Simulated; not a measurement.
# Where V_Ga-Bi_N puts its levels in the gap of GaN (F-43m), part 2 of 2

Aim: at which Fermi levels does V_Ga-Bi_N in GaN (F-43m) change its charge? The model is a cell of 54 host atoms with 1 site emptied and Bi put on another atom's site.

Place-levels on r2SCAN runs: charge-transition levels and formation energies with image-charge correction and potential alignment at the atomic sites; PAW set soft_1.

So far: Set-up; What was run first.

## (3) Levels against the band edges, r2SCAN

A charged cell interacts with its images and the background, and its potential has another zero than the host's. place-levels removes the first by a point-charge model, screened by the static dielectric constant since the ions have relaxed around the charge, and the second by comparing potentials at atoms far from the defect.

The host is a run of the defect-free crystal in the same cutoffs, grids and k-points, so that basis and sampling errors cancel in part in the differences. The host is run in a cell of 2 atoms on a matching mesh. Its band edges are searched through the zone by a band path, so the gap is smaller than, or equal to, that on the mesh. Chemical potentials are energies per atom of Ga (alpha-Ga (Cmce)), N (N2 molecule) and Bi (A7 rhombohedral), run with the same functional and cutoff.

levels.point.yaml reads:

```yaml
host:
  run: host.point.run
states: [qm3.point.run, qm3_M2.point.run, qm2_M1.point.run, qm1.point.run, qm1_M2.point.run, q0_M1.point.run, qp1.point.run, qp1_M2.point.run]
geometry_from:
  qm3.point.run: qm3.relax.run
  qm3_M2.point.run: qm3_M2.relax.run
  qm2_M1.point.run: qm2_M1.relax.run
  qm1.point.run: qm1.relax.run
  qm1_M2.point.run: qm1_M2.relax.run
  q0_M1.point.run: q0_M1.relax.run
  qp1.point.run: qp1.relax.run
  qp1_M2.point.run: qp1_M2.relax.run
  host.point.run: host.relax.run
chemical_potentials:
  Ga:
    energy: -3790.270342
    dataset: <sha256 of the dataset>
  "N":
    energy: -384.814403
    dataset: "<sha256 of the dataset>"
  Bi:
    energy: -12413.333252
    dataset: "<sha256 of the dataset>"
epsilon: 6.0
static_epsilon: 10.56
vertical:
  - { from: qm3.point.run, to: qm3.point_neutral.run }
  - { from: qm2_M1.point.run, to: qm2_M1.point_neutral.run }
  - { from: qm1.point.run, to: qm1.point_neutral.run }
  - { from: qm1_M2.point.run, to: qm1_M2.point_neutral.run }
  - { from: qp1.point.run, to: qp1.point_neutral.run }
  - { from: qp1_M2.point.run, to: qp1_M2.point_neutral.run }
```

Run with:

```bash
$ dft place-levels levels.point.yaml -- --threads 4 --pin off --max-ram 15073MiB
```

What it wrote:

```text
[... repeated set-up lines and file paths are left out, and long positions are rounded to six places ...]
(+1/0) 2.107 eV above the valence edge, 0.061 eV under the conduction edge
(0/-1) 2.451 eV above the valence edge (+2.503 eV without the band-filling correction), in the conduction band; not on the lower envelope
(-1/-2) 2.532 eV above the valence edge (+2.958 eV without the band-filling correction), in the conduction band; not on the lower envelope
(-2/-3) 2.168 eV above the valence edge (+3.335 eV without the band-filling correction), 0.000 eV under the conduction edge; not on the lower envelope
(0/-3) 2.384 eV above the valence edge (+2.932 eV without the band-filling correction), in the conduction band: charges between them are lowest nowhere
formation energy of charge +1: +5.267 eV with the Fermi level at the valence edge
formation energy of charge 0: +7.374 eV with the Fermi level at the valence edge
formation energy of charge -1: +9.825 eV with the Fermi level at the valence edge
formation energy of charge -2: +12.357 eV with the Fermi level at the valence edge
formation energy of charge -3: +14.525 eV with the Fermi level at the valence edge
vertical -3 to 0: no energy, since no alignment is typed
  the change from vertical[0].from (qm3.point.run) to vertical[0].to (qm3.point_neutral.run): by its potential at epsilon 6 it stands at 0.403 0.527 0.738, with an rms radius of about 2.3 Å (1.2 1.5 1.2 Å across the planes of the cell's vectors); [...]
vertical -2 to 0: no energy, since no alignment is typed
  the change from vertical[1].from (qm2_M1.point.run) to vertical[1].to (qm2_M1.point_neutral.run): by its potential at epsilon 6 it stands at 0.400 0.509 0.733, with an rms radius of about 2.2 Å (1.2 1.4 1.1 Å across the planes of the cell's vectors); [...]
vertical -1 to 0: no energy, since no alignment is typed
  the change from vertical[2].from (qm1.point.run) to vertical[2].to (qm1.point_neutral.run): by its potential at epsilon 6 it stands at 0.393 0.479 0.727, with an rms radius of about 2.0 Å (1.2 1.0 1.2 Å across the planes of the cell's vectors); [...]
vertical -1 to 0: no energy, since no alignment is typed
  the change from vertical[3].from (qm1_M2.point.run) to vertical[3].to (qm1_M2.point_neutral.run): by its potential at epsilon 6 it stands at 0.400 0.484 0.732, with an rms radius of about 2.2 Å (1.3 1.1 1.3 Å across the planes of the cell's vectors); [...]
vertical +1 to 0: no energy, since no alignment is typed
  the change from vertical[4].from (qp1.point.run) to vertical[4].to (qp1.point_neutral.run): by its potential at epsilon 6 it stands at 0.398 0.451 0.731, with an rms radius of about 2.2 Å (1.4 1.1 1.4 Å across the planes of the cell's vectors); [...]
vertical +1 to 0: no energy, since no alignment is typed
  the change from vertical[5].from (qp1_M2.point.run) to vertical[5].to (qp1_M2.point_neutral.run): by its potential at epsilon 6 it stands at 0.420 0.452 0.748, with an rms radius of about 2.4 Å (1.2 1.8 1.0 Å across the planes of the cell's vectors); [...]
  edges by r2scan, gap 2.168 eV; the host is sampled to repeats of 19.08 Å
  the defect's cells are sampled to repeats of 19.08 Å, like sampling
  charge +1: -121004.5896 eV with its correction of +0.433 eV, at epsilon 10.56, aligned at sites: +0.2011 eV, mean over 16 atomic sites at or beyond 4.77 Å from the defect at [0.3750, 0.5417, 0.7083], with -0.000000 for the charge's moments and without [...]
  charge 0: +0.000 eV for its dipole among its images, +0.000 omitted
  charge -1: -120981.0806 eV with its correction of -0.015 eV, at epsilon 10.56, aligned at sites: +0.2468 eV, mean over 16 atomic sites at or beyond 4.77 Å from the defect at [0.3750, 0.5417, 0.7083], with +0.000000 for the charge's moments and without [...]
  charge -2: -120968.6726 eV with its correction of +0.434 eV, at epsilon 10.56, aligned at sites: +0.2462 eV, mean over 16 atomic sites at or beyond 4.77 Å from the defect at [0.3750, 0.5417, 0.7083], with +0.000000 for the charge's moments and without [...]
  charge -3: -120955.8878 eV with its correction of +1.298 eV, at epsilon 10.56, aligned at sites: +0.2624 eV, mean over 16 atomic sites at or beyond 4.77 Å from the defect at [0.3750, 0.5417, 0.7083], with +0.000000 for the charge's moments and without [...]
  charge +1: states[7] (qp1_M2.point.run) stands 0.596 eV higher, with a moment of 2.00 μB against 0.00
  charge -1: states[3] (qm1.point.run) stands 0.178 eV higher, with a moment of 0.00 μB against 2.00
  charge -3: states[1] (qm3_M2.point.run) stands 1.162 eV higher, with a moment of 2.00 μB against 0.00
  of states[6] (qp1.point.run): it parts from the run at its places by a charge that spreads by about 1.4 Å along one vector (1.3 Å or more is wide), by its potential at epsilon 6, taken for that of held ions (one typed too small widens it), where the cell [...]
  of states[5] (q0_M1.point.run): its displacements don't fall off away from the defect: farther atoms stand 0.013 Å off the host's places. [...]
  of states[4] (qm1_M2.point.run): a band-filling correction moves a carrier to the host's band edge, which changes its energy by -0.052 eV; stability_check_not_made
  of states[2] (qm2_M1.point.run): it parts from the run at its places by a charge that spreads by about 1.4 Å along one vector (1.3 Å or more is wide), by its potential at epsilon 6, taken for that of held ions (one typed too small widens it), where the cell [...]
  of states[0] (qm3.point.run): it parts from the run at its places by a charge that spreads by about 1.5 Å along one vector (1.3 Å or more is wide), by its potential at epsilon 6, taken for that of held ions (one typed too small widens it), where the cell [...]
  of states[7] (qp1_M2.point.run): it parts from the run at its places by a charge that spreads by about 1.8 Å along one vector (1.3 Å or more is wide), by its potential at epsilon 6, taken for that of held ions (one typed too small widens it), where the cell [...]
  of states[3] (qm1.point.run): its displacements don't fall off away from the defect: farther atoms stand 0.031 Å off the host's places. [...]
  of states[1] (qm3_M2.point.run): how wide its charge is, is not read beside other atoms or cores, and a band state would take no correction. [...]
  of vertical[0].from (qm3.point.run): its displacements don't fall off away from the defect: farther atoms stand 0.014 Å off the host's places. [...]
  of vertical[0].to (qm3.point_neutral.run): its displacements don't fall off away from the defect: farther atoms stand 0.014 Å off the host's places. [...]
  of vertical[1].from (qm2_M1.point.run): its displacements don't fall off away from the defect: farther atoms stand 0.025 Å off the host's places. [...]
  of vertical[1].to (qm2_M1.point_neutral.run): its displacements don't fall off away from the defect: farther atoms stand 0.025 Å off the host's places. [...]
  of vertical[2].from (qm1.point.run): its displacements don't fall off away from the defect: farther atoms stand 0.031 Å off the host's places. [...]
  of vertical[2].to (qm1.point_neutral.run): its displacements don't fall off away from the defect: farther atoms stand 0.031 Å off the host's places. [...]
  of vertical[3].from (qm1_M2.point.run): stability_check_not_made
  of vertical[3].to (qm1_M2.point_neutral.run): stability_check_not_made
  of vertical[4].from (qp1.point.run): its displacements don't fall off away from the defect: farther atoms stand 0.02 Å off the host's places. [...]
  of vertical[4].to (qp1.point_neutral.run): its displacements don't fall off away from the defect: farther atoms stand 0.02 Å off the host's places. [...]
  of vertical[5].from (qp1_M2.point.run): its moments are held at its close (magnetization.spin_locking), by a field of 0.013 eV a Bohr magneton, and its energy and levels are of the state that this holds: a run that lets them go can end lower; [...]
  of vertical[5].to (qp1_M2.point_neutral.run): stability_check_not_made
```

The job ended after 0.75 s (4 threads of Arm Neoverse V2, shared host).

Levels between the charges placed, in eV above the valence top:

```csv
,gap (eV),(+1/0),(0/−1),(−1/−2),(−2/−3)
r2SCAN,2.17,2.11,2.45,2.53,2.17
```

Corrections by state:

```csv
charge,moment (μB),image terms and alignment (eV),band filling (eV),ε used,"over the lowest of its charge, as the program ranks them, band filling apart (eV)"
+1,0.0,0.433,-,10.56,0.000
0,1.0,0.000,-,-,0.000
−1,2.0,-0.015,-0.052,10.56,0.000
−2,1.0,0.434,-0.479,10.56,0.000
−3,0.0,1.298,-1.646,10.56,0.000
+1,2.0,0.444,-,10.56,0.596
−1,0.0,-0.007,-,10.56,0.178
−3,2.0,1.047,-,10.56,1.162
```

The charged structures listed were also run neutral, and place-levels reads from each pair, by the potential or the spins, how wide the charge is by which they differ; that can be the carrier of either run.

```csv
charge,rms radius (Å),spread where it is widest against the cell (Å),wide from (Å),reading
+1,2.2,1.37,1.35,wide
−1,2.2,1.31,1.35,narrow
−2,2.2,1.40,1.35,wide
−3,2.3,1.54,1.35,wide
```

The neutral runs of these pairs need not share the spin of the lowest neutral state, and very wide values only mean spread over the cell.

From the program's caveats on the states, each cut to its opening words:

- charge +1, −2 (1 μB): it parts from the run at its places by a charge that spreads by about 1.4 Å along one vector (1.3 Å or more is wide), by its potential at epsilon 6, taken for [...]
- charge +1: the far atoms show a dipole or second moment of the defect's charge, for which the correction takes or leaves out 0.118 eV: further moments aren't read, and [...]
- charge +1: its displacements don't fall off away from the defect: farther atoms stand 0.02 Å off the host's places
- charge 0 (1 μB): its displacements don't fall off away from the defect: farther atoms stand 0.013 Å off the host's places
- charge 0 (1 μB), −1 (2 μB), −2 (1 μB), +1 (2 μB), −3 (2 μB): flagged: stability check not made
- charge −1 (2 μB): a band-filling correction moves a carrier to the host's band edge, which changes its energy by -0.052 eV
- charge −2 (1 μB): a band-filling correction moves a carrier to the host's band edge, which changes its energy by -0.479 eV
- charge −2 (1 μB): its alignment with the host at atomic sites is doubtful: the mean over the far sites moves by +0.0545 eV from their farther parts to their nearer, more than [...]
- charge −2 (1 μB): its displacements don't fall off away from the defect: farther atoms stand 0.025 Å off the host's places
- charge −2 (1 μB), −1, −3 (2 μB): filled levels lie above empty ones at the fixed electron count
- charge −3: it parts from the run at its places by a charge that spreads by about 1.5 Å along one vector (1.3 Å or more is wide), by its potential at epsilon 6, taken for [...]
- charge −3: a band-filling correction moves a carrier to the host's band edge, which changes its energy by -1.646 eV
- charge −3: its alignment with the host at atomic sites is doubtful: the mean over the far sites moves by +0.0793 eV from their farther parts to their nearer, more than [...]
- charge −3: its displacements don't fall off away from the defect: farther atoms stand 0.014 Å off the host's places

Chemical potentials of the elements' reference phases, run alike. Formation energy by charge state (elemental references; gap 2.17 eV):

```csv
charge,at valence top (eV),at conduction bottom (eV),correction included (eV)
+1,5.27,7.44,0.43
0,7.37,7.37,0.00
−1,9.82,7.66,-0.07
−2,12.36,8.02,-0.04
−3,14.52,8.02,-0.35
```

Fermi level (eV), lowest formation energy (eV) and a bar from the least value:
```
     0.00       5.27 
     0.20       5.46 ###
     0.39       5.66 ######
     0.59       5.86 ########
     0.79       6.05 ###########
     0.98       6.25 ##############
     1.18       6.45 #################
     1.38       6.65 ####################
     1.58       6.84 ######################
     1.77       7.04 #########################
     1.97       7.24 ############################
     2.17       7.37 ##############################
```

## (4) What came out

```
gap of the host                                                             : 2.17 eV (r2SCAN)
level (plus 1/0)                                                            : 2.11 eV above the valence top
level (0/minus 1)                                                           : 2.45 eV above the valence top, past the conduction bottom, not a change between lowest states (2.50 eV above the valence top without the band-filling term)
level (minus 1/minus 2)                                                     : 2.53 eV above the valence top, past the conduction bottom, not a change between lowest states (2.96 eV above the valence top without the band-filling term)
level (minus 2/minus 3)                                                     : 2.17 eV above the valence top, at the conduction bottom, not a change between lowest states (3.34 eV above the valence top without the band-filling term)
lowest of the charges placed, just above the valence top (0.02 eV)          : +1
lowest of the charges placed, just below the conduction bottom (0.02 eV)    : 0
lowest formation energy at mid-gap of the charges run, elemental references : 6.35 eV
```

**Reading.** Of the charges placed (−3, −2, −1, 0 and +1), the lowest changes at 2.11 eV (+1/0) above the valence top, in a gap of 2.17 eV. (+1/0) lies nearer to a band edge than the share of the finite-size correction in it (0.43 eV), and that correction holds for a localised charge alone. (+1/0) lies 0.06 eV from a band edge, less than the doubt on such levels. Charges above +1 were not placed, so these runs say nothing of levels that involve them. States placed: +1 at 0 μB and 2 μB; 0 at 1 μB; −1 at 2 μB and 0 μB; −2 at 1 μB; −3 at 0 μB and 2 μB. Other spin states or structures, where not listed, weren't placed. The program finds carriers beyond a band edge of the host and adds a band-filling term at charge −3 (-1.65 eV), −2 (-0.48 eV) and −1 (-0.05 eV); steps to such a charge show no bound level, and a defect level inside a band would be read the same way. Bi is taken at its element; compounds, which aren't counted here, bound the chemical potentials and would shift these formation energies. The program doubts the alignment of potentials for at least one state, a sign that the cell is small. Limits: r2SCAN makes the gap too small and tends to spread out bound carriers; where a gas molecule sets a chemical potential or the host's formation energy, its binding is uncorrected; spin–orbit coupling, which can matter with heavy atoms, is left out.

[Logs are printed without paths, hosts, clocks, repeated set-up lines and the standing remarks that a program may print on its own settings, such as how far it seeks lower states.]

[Hosts, paths, dates, database ids (printed as entryN), source tags and the programs' standing remarks are cut or masked in the printed files.]

[Where a table of states has a column of steps, it counts the stored structures, which are thinned; the runs took as many ionic steps or more.]

[A defect's name tells the site on which it was built; relaxed atoms can leave that site.]

[For some hosts the program warned that the k-mesh of the response run may be too coarse for force constants and the static dielectric constant; such warnings are not shown here.]
